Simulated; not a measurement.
# V_O in ThSiO4 (I4_1/amd), charge +1, part 2 of 2

One charge state (+1) of a vacancy in ThSiO4 (I4_1/amd), run in a cell of 96 host atoms with 1 O taken out.

Plane-wave PAW DFT, PBEsol; relaxation and single points of a defect supercell at fixed charge in a uniform background.

So far: Starting point; Relaxing the atoms, PBEsol.

### 3. Single point

Level of this step: plane-wave PAW DFT, PBEsol; single point of a supercell at fixed charge in a uniform background; PAW set soft_1.

The energy is taken again at one point at (¼, ¼, ¼), on the same structure. This run also reports how far each state near the gap is spread, and the spin density at the nuclei.

The sampling is now one point at (¼, ¼, ¼).

Contents of qp1_M1.semi/input.yaml:

```yaml
crystal:
  checkpoint: "../qp1_M1.relax.run"
  host: checkpoint
total_charge: 1
basis:
  ecutwfc: 420
  xc_grid: 2
hamiltonian:
  xc: pbesol
  pseudopotentials: { kind: paw, paw: { folder: soft_1 }, xc_functional: pbe }
kpoints:
  mp_grid: { grid: [1, 1, 1], shift: [0.25, 0.25, 0.25] }
magnetization:
  spin_polarized: true
  initial_magnetization: 1
  spin_locking: { lock_magnetization: hard }
scf:
  occupations: { method: fermi_dirac, width: 0.01 }
  max_iter: 100
output:
  forces: true
  charged_corrections:
    epsilon: [3.7, 3.7, 3.93]
    static_epsilon: [13.49, 13.49, 12.0]
    defect_position: [0.583469, 0.672088, 0.588619]
  eigenvalues: true
  eigenstates: { localisation: true }
  populations: true
  efg: {}
  write_density: true
  write_potential: true
  volumetric_format: npy
checkpoint:
  read: "../qp1_M1.relax.run"
  write: "../qp1_M1.semi.run"
  compress: false
  write_wavefunctions: false
  write_every: 100000
```

The run is started by

```bash
> dft run input.yaml --threads 4 --pin off --max-ram 17899MiB --backend cpu --events-out ev --progress --plain --runs-dir out
```

Numbers of over 12 decimals in the logs are rounded to 6 here.

Output:

```text
[...]
crystal.checkpoint: the structure is that of <dir>, a `relax` run, at its step 5: its result, under pbesol at a charge of 1 e; 95 atoms read, 0 with a starting moment; crystal.structure_sha256 for this input is
Th: projections on atomic orbitals take those of the free atom [Xe 4f14 5d10] 5f0 6s2 6p6 6d2 7s2, of charge +0.00 (hamiltonian.pseudopotentials.projection_atoms); [...]
Th: output.efg is read without spin–orbit coupling, which moves field gradients at and beside such atoms by some per cent and up to a factor of two; PAW files take it under magnetization.noncollinear and magnetization.spin_orbit
[...]
Crystal: 95 atoms, lattice volume = 1281.617 Å³
Basis set: ecut = 420 eV, 25017 PW (Γ), exchange–correlation on 160×160×160 points (8 copies of the dense FFT grid, shifted against one another)
Bands: 412, of which v1, the nominal top of the filled ones, is band 317 counted from 1 (316 counted from 0)
Symmetry: 1 space group operations
[...]
k-points: 1
[...]
Stability of the state it starts from, as read at its close in the collinear treatment: not read negative (Ritz values of 1 − χ₀K, real part plus size of imaginary part, from 1.0 to 1.2, by its mixing steps under no symmetry); [...]
Starting moments: Σ|m| = 1 μB on 95 of 95 sites; this step starts from the density that it was given
[...]
iter 1 solved again at ethr=3.53e-7 eV; its pass at ethr=3.10e-3 eV (dr2=2.24e-3 eV) is discarded
[...]
SCF iter   7: F=-254434.450183 eV  HF=-254434.450183 eV  |F-HF|=2.27e-9  |Δ(HF+E_count)|=   2.63e-8  Δρ=3.67e-7 (↑3.05e-7 ↓3.67e-7)  dr2=5.71e-9  dr2_m=1.93e-10  M=1.000 μB ∫|m|=1.034 μB  ethr=1.58e-11  ⟨swp⟩=6.5  Hψ=5135  notcnv=0
SCF 1 converged in 7 iterations: F = -254434.450183 eV  dr2 = 5.71e-9
[...]
SCF converged after 7 iterations
[...]
Magnetization: 1.0000 μB (317.0000 up, 316.0000 down)
Absolute magnetization: 1.0370 μB (∫|ρ↑−ρ↓|, with the PAW one-centre terms)
[...]
Per-site moments (μB) at R_I (Å): [(7.083959938368848e-6, 0.974373), (0.0019364, 0.969186), (-1.3966588967709038e-6, 0.678159), [... 92 left out ...]
Free energy (F): -254434.450183 eV
[...]
Internal energy: -254434.450183 eV  (E = F + TS)
E sigma→0 (E₀):  -254434.450183 eV
Fermi energy:    9.699610 (↑ 10.681595, ↓ 8.861167) eV
[...]
--- Forces (eV/Å), atoms counted from 1 ---
  atom   1  Th     0.00305286     0.00016844    -0.00142307
  atom   2  Th    -0.00227454     0.01803656     0.00646736
  [... 6 atoms left out ...]
  atom   9  O     -0.01685379    -0.03105984    -0.04879671
  [... 32 atoms left out ...]
  atom  42  O      0.01151785    -0.01153885     0.01138414
  [... 13 atoms left out ...]
  atom  56  O     -0.05154050     0.00041847     0.01221152
  [... 15 atoms left out ...]
  atom  72  O     -0.01750760     0.03163093    -0.04964023
  [... 12 atoms left out ...]
  atom  85  Th     0.00258457    -0.00128692    -0.01934892
  atom  86  Th    -0.01486151    -0.00016463     0.01563137
  atom  87  Si     0.03985691    -0.00099882     0.05610276
  [... 1 atom left out ...]
  atom  89  O     -0.00987786     0.00556587     0.02772863
  atom  90  O      0.01230950     0.01151887     0.01163020
  [... 3 atoms left out ...]
  atom  94  O      0.01195743     0.00052273     0.00211100
  [... 1 atom left out ...]
  max |Σ_I F_I| component: 1.69e-5 eV/Å
--- PAW observables at the nuclei: V_zz in 10²¹ V/m², potentials from the cell's mean, atoms counted from 1 ---
  [... 16 lines on atoms farther from the defect left out ...]
  atom   9  O  V_zz =    +5.240302   η = 0.2445   by run symmetry: allowed
            electrostatic potential = -625.526380 V   contact ρ = 2146.673291 e/Å³   contact ρ_s (e/Å³): all electrons +0.304614, valence +0.385697
  [... 64 lines on atoms farther from the defect left out ...]
  atom  42  O  V_zz =    +4.588751   η = 0.0651   by run symmetry: allowed
[...]
atom  56  O  V_zz =    +5.537631   η = 0.4848   by run symmetry: allowed
[...]
atom  72  O  V_zz =    +5.239840   η = 0.2444   by run symmetry: allowed
[...]
atom  85  Th V_zz =   +38.731793   η = 0.2194   by run symmetry: allowed
[...]
atom  86  Th V_zz =   +65.640709   η = 0.4245   by run symmetry: allowed
[...]
atom  87  Si V_zz =    +3.259037   η = 0.7143   by run symmetry: allowed
[...]
atom  89  O  V_zz =    +4.750493   η = 0.3602   by run symmetry: allowed
[...]
atom  90  O  V_zz =    +4.588995   η = 0.0652   by run symmetry: allowed
[...]
atom  94  O  V_zz =    +5.376787   η = 0.2960   by run symmetry: allowed
[...]
F Makov-Payne    = n/a  (the rows are of the electrons' constant alone; dft place-levels tells what screens the charge)
[...]
--- Band table (eV) ---
[...]
--- Löwdin populations: 95 sites ---
  site symbol       q [e]    m [muB]
     0     Th     10.7983     0.0003
     1     Th     10.8011     0.0068
  [... 6 atoms left out ...]
     8      O      6.6034     0.0526
  [... 32 atoms left out ...]
    41      O      6.6150     0.0039
  [... 13 atoms left out ...]
    55      O      6.5995     0.0694
  [... 15 atoms left out ...]
    71      O      6.6034     0.0526
  [... 12 atoms left out ...]
    84     Th     10.8643     0.1109
    85     Th     10.8277     0.1108
    86     Si      2.7102     0.4560
  [... 1 atom left out ...]
    88      O      6.6214     0.0028
    89      O      6.6150     0.0039
  [... 3 atoms left out ...]
    93      O      6.6177    -0.0010
  [... 1 atom left out ...]
  spilling = 0.007254 (of n_electrons = 633.000000)
```

Elapsed: 2.6 min, on 4 threads of Arm Neoverse V1, shared host; peak memory 5 GiB; 10 min of CPU time.

Under PBEsol at one point at (¼, ¼, ¼) the largest force component on this structure is 0.06 eV/Å.

From eigenstates.tsv, first k-point; energies on the run's zero. The participation number counts the atoms that a state is spread over, of 95; bands count from 0.

```tsv
spin	band	energy (eV)	occupation	participation	largest share on	share
down	310	7.185	1.00	39.2	O77	0.05
down	311	7.189	1.00	38.4	O34	0.05
down	312	7.290	1.00	46.9	O71	0.04
down	313	7.330	1.00	40.5	O31	0.04
down	314	7.336	1.00	40.2	O19	0.04
down	315	7.342	1.00	40.4	O30	0.05
down	316	10.374	0.00	5.0	Si87	0.41
down	317	12.524	0.00	5.4	Th86	0.39
down	318	12.639	0.00	7.9	Th86	0.27
down	319	12.688	0.00	9.1	Th86	0.19
down	320	12.721	0.00	19.1	Th85	0.11
up	311	7.188	1.00	38.3	O34	0.05
up	312	7.285	1.00	46.5	O71	0.04
up	313	7.328	1.00	40.2	O31	0.04
up	314	7.335	1.00	39.9	O19	0.04
up	315	7.341	1.00	40.0	O30	0.05
up	316	9.025	1.00	4.7	Si87	0.42
up	317	12.338	0.00	5.2	Th86	0.39
up	318	12.522	0.00	6.1	Th86	0.30
up	319	12.664	0.00	8.9	Th86	0.20
up	320	12.715	0.00	17.9	Th85	0.14
up	321	12.725	0.00	19.0	Th86	0.13
```

Under PBEsol at one point at (¼, ¼, ¼), the highest filled state is spin up, spread over 5 of 95 atoms, and the lowest empty one, 1.35 eV above it, is spin down, spread over 5 of 95 atoms.

Valence electrons by atom (Löwdin), nearest atoms first, with the excess over far atoms of the same element, which can also hold differences between inequivalent host sites (the log counts sites from 0):

```tsv
atom	distance from the centre (Å)	electrons	excess
Si87	1.70	2.710	0.294
Th86	2.46	10.828	0.032
O56	2.47	6.599	-0.014
Th85	2.54	10.864	0.069
O94	2.75	6.618	0.005
O72	2.76	6.603	-0.010
O9	2.77	6.603	-0.010
O90	2.99	6.615	0.002
```

The largest moments in the atoms' spheres: O56 0.06, Si87 0.05, O72 0.04, O9 0.04, Th85 0.02, Th86 0.01 μB.

Contact couplings A = (2/3) μ0 ge μB gN μN ρs / (2S h), for each element's most abundant magnetic isotope:

```tsv
atom	isotope	distance from the centre (Å)	contact spin density (e/Å³)	A (MHz)
Si87	29Si	1.70	3.41	-449.4
Th86	229Th	2.46	2.59	55.3
O56	17O	2.47	0.345	-31.0
O72	17O	2.76	0.305	-27.4
O9	17O	2.77	0.305	-27.4
Th50	229Th	4.87	1.10	23.5
Th85	229Th	2.54	1.04	22.3
Th13	229Th	4.41	0.398	8.5
O91	17O	4.61	0.0448	-4.0
O82	17O	4.44	0.0241	-2.2
```

Spin density in the ac plane at fractional y = 0.672, through the centre, with atoms of Si and O within 0.45 Å of it.

Ten even steps from '0' (0.000 e/Å³) to '9' (0.083 e/Å³), each cell a mean:
```
000000000000000000000000000000000
000000000000000000000000000000000
000000000000000000000000000000000
000000000000000000000000000000000
000000000000000000000000000000000
000000000000000000000000000000000
000000000000000000000000000000000
000000000000000001122210000000000
000000000000100013566531000000000
000000000000000025899731000000000
000000000000000125898620000000000
000000000000000123554200000000000
000000000000000011111001000000000
000000000000000000000000000000000
000000000000000000000000000000000
000000000000000000000000000000000
000000000000000000000000000000000
000000000000000000000000000000000
000000000000000000000000000000000
000000000000000000000000000000000
000000000000000000000000000000000
000000000000000000000000000000000
000000000000000000000000000000000
000000000000000000000000000000000
```
Columns run along a (11.9 Å), rows up along c (11.9 Å). Atoms in or near the plane, at fractional coordinates: Si at (0.38, 0.25), O at (0.08, 0.09), O at (0.37, 0.16), O at (0.05, 0.34), O at (0.29, 0.34), O at (0.08, 0.59), O at (0.37, 0.66), O at (0.05, 0.84), O at (0.29, 0.84), Si at (0.88, 0.25), O at (0.58, 0.09), O at (0.87, 0.16), O at (0.55, 0.34), O at (0.79, 0.34) and more.

Valence density in the ac plane at fractional y = 0.672, through the centre, with atoms of Si and O within 0.45 Å of it. It is the smooth field of the valence electrons, not physical close to the nuclei.

Ten steps, logarithmic in the rise over the least value, from '0' (0.0 e/Å³) to '9' (7.0 e/Å³), each cell a mean:
```
111245666421100001123466653210000
112245665444320001123566544432100
454334444677532234543344457764222
787421224787533468863212368864335
886310024565434578852101356543357
653100012333334566531000123333345
221100000134554332100000012455433
112332101257864210000000024787421
247764211468863100011000136886411
479974212467642000111111235664211
478863333333210000111123333321001
245434555421000000111345553200001
111245666421100000012466653211000
112245665444320011223466544442100
455434444677532245543344457764212
787421125787533478863222368864335
886310024565434678742001356653356
653100012233333455320000123333345
221100000135554321110000012455433
112332101357864211233210024687531
246764212478863113677521135887421
479984212456531125899631235664211
478864333332210136887433333321001
245434555421000023444455553100001
```
Columns run along a (11.9 Å), rows up along c (11.9 Å). Atoms in or near the plane, at fractional coordinates: Si at (0.38, 0.25), O at (0.08, 0.09), O at (0.37, 0.16), O at (0.05, 0.34), O at (0.29, 0.34), O at (0.08, 0.59), O at (0.37, 0.66), O at (0.05, 0.84), O at (0.29, 0.84), Si at (0.88, 0.25), O at (0.58, 0.09), O at (0.87, 0.16), O at (0.55, 0.34), O at (0.79, 0.34) and more.

Electrostatic potential energy in the ac plane at fractional y = 0.672, through the centre, with atoms of Si and O within 0.45 Å of it. With pseudopotentials it is smooth inside the atoms' cores, unlike the true potential.

Values in eV, 13 rows by 16 columns, each cell a mean:
```
 14   9 -14 -28  -8  10  14  14  14   9 -13 -27  -6  10  14  14
  0   6   2   0  -2 -13   9  10   1   5   3   1  -4 -12   9  10
-18   7  13  13   5  -5 -19 -11 -21   5  13  13   5  -6 -20 -12
 12  14  14  14  13  -3 -16   3  11  13  14  14  12  -5 -15   3
 10  -5   8  14  11 -19  -7  12  12  12  13  13   9 -21   0  12
 -1 -23   2   4   6   6  13  13  12  12   9   5   6   8  13  14
 13   9  -8 -25  -9  10  14  14  13  10  -4 -23 -10   9  14  14
 13   8  -8 -16   0   2  13  13  12   9  -7 -17  -2   1  13  13
-19   2   9  10  -4 -13  -5  -3 -21   3   9   9  -5 -14  -4  -2
  1  13  14  14  12  -5 -24  -7   4  13  14  14  12  -5 -25  -8
 12  12  14  14  12 -11  -7  10  12  12  14  14  12 -10  -8  10
  3 -23   0  11   9  -8   7  13   2 -24   1  11   9  -9   6  13
  7  -5   1 -11  -3  10  14  14   7  -4   1 -12  -3  10  14  14
```
Columns run along a (11.9 Å; values clipped at the 3rd and 97th percentile), rows up along c (11.9 Å). Atoms in or near the plane, at fractional coordinates: Si at (0.38, 0.25), O at (0.08, 0.09), O at (0.37, 0.16), O at (0.05, 0.34), O at (0.29, 0.34), O at (0.08, 0.59), O at (0.37, 0.66), O at (0.05, 0.84), O at (0.29, 0.84), Si at (0.88, 0.25), O at (0.58, 0.09), O at (0.87, 0.16), O at (0.55, 0.34), O at (0.79, 0.34) and more.

From the caveats of place-levels on the PBEsol run of this state at one point at (¼, ¼, ¼), each cut to its opening words:

- charge +1 (1 μB): how wide its charge is, is not read beside other atoms or cores, and a band state would take no correction
- charge +1 (1 μB): its displacements don't fall off away from the defect: farther atoms stand 0.02 Å off the host's places

### 4. Outcome

- charge: +1
- total moment: 1.00 μB, locked in the input
- energy gained in the first finished relaxation of this state as set up: 2.89 eV, from the randomly displaced start
- largest displacement from the ideal sites: 0.10 Å
- atoms nearest to the centre: Si 1.70, Th 2.46, O 2.47, Th 2.54, O 2.75, O 2.76, O 2.77 Å
- highest filled state at the first k-point: spin up, spread over 5 of 95 atoms
- lowest empty state at the first k-point: 1.35 eV above it, spin down, spread over 5 of 95 atoms
- largest moment in an atom's sphere: 0.06 μB on O56, 2.5 Å from the centre
- largest contact hyperfine coupling: -449 MHz (29Si, Si87)

What this shows: At charge +1 the cell relaxes by 2.89 eV from its start (a figure that depends in part on that start) in its first finished relaxation; after the last one (PBEsol) atoms stand up to 0.10 Å from the ideal sites; at the first k-point the highest filled state is spread over 5 of 95 atoms and the lowest empty one lies 1.35 eV above it. place-levels (PBEsol) holds charge +1 at 1 μB, and puts (+2/+1) at 2.63 eV (no change of the lowest state) and (+1/0) at 2.08 eV (no change of the lowest state) above the valence top, with a gap of 4.99 eV. The energy fell by 2.888 eV from the randomly displaced start; against the sites as typed, Th86 ends farthest off, by 0.10 Å, once the mean shift is taken out. Keep in mind: one k-point off the zone centre stands for the whole zone; PBEsol makes the gap too small and tends to spread out bound carriers; spin–orbit coupling, which can matter with heavy atoms, is left out.

[Logs are printed without paths, hosts, clocks, repeated set-up lines and the standing remarks that a program may print on its own settings, such as how far it seeks lower states.]

[Hosts, paths, dates, database ids (printed as entryN), source tags and the programs' standing remarks are cut or masked in the printed files.]

[A defect's name tells the site on which it was built; relaxed atoms can leave that site.]

[For some hosts the program warned that the k-mesh of the response run may be too coarse for force constants and the static dielectric constant; such warnings are not shown here.]
